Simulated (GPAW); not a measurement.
Planning a run of GPAW 26.7.0 on CaO2 (I4/mmm). The input:

```python
import json
import numpy as np
from gpaw.mpi import world
from gpaw.response.g0w0 import G0W0

gw = G0W0('full.gpw',
    filename='gw',
    kpts=[0, 4, 12],
    bands=(9, 13),
    ecut=65,
    nbands=42,
    integrate_gamma='WS',
    ppa=True)
gw.calculate()
res = {mode: {k: v for k, v in r.items() if k != 'sigma_eskwn'}
       for mode, r in gw.all_results.items()}

if world.rank == 0:
    with open('result.json', 'w') as f:
        json.dump(res, f, default=lambda x: x.tolist())
```

```sh
mpirun -n 4 gpaw python run.py
```

The stored states that it reads are on a 4×4×4 mesh. The structure is tetragonal, space group I4/mmm (No. 139). Conventional cell: a = 3.280 Å, b = 3.280 Å, c = 6.715 Å, α = 90.00°, β = 90.00°, γ = 90.00°. Nearest to Ca lie 10 O at 2.44 to 2.61 Å. O has 1 O at 1.50 Å and 5 Ca at 2.44 to 2.61 Å nearest. Farther neighbours and most contacts between anions are not listed.

Q: Estimate wall time and host memory on 4 MPI ranks of Arm Neoverse V1, shared host.

It took 21 s; on shared hardware allow 10 s to 42 s. Peak host memory was 1.2 GiB.

The screening grows as filled bands × empty bands × pairs of k points, times the square of the screening basis for the matrix.

[Paths, hosts, dates, memory and timing lines, banners, echoed tables and standing remarks are left out of the program output.]

[Logs are printed without paths, hosts, clocks, repeated set-up lines and the standing remarks that a program may print on its own settings, such as how far it seeks lower states.]

[Runs of the session that timed out or met a known fault of the program may be left out.]

[Hosts, paths, dates, database ids (printed as entryN), source tags and the programs' standing remarks are cut or masked in the printed files.]
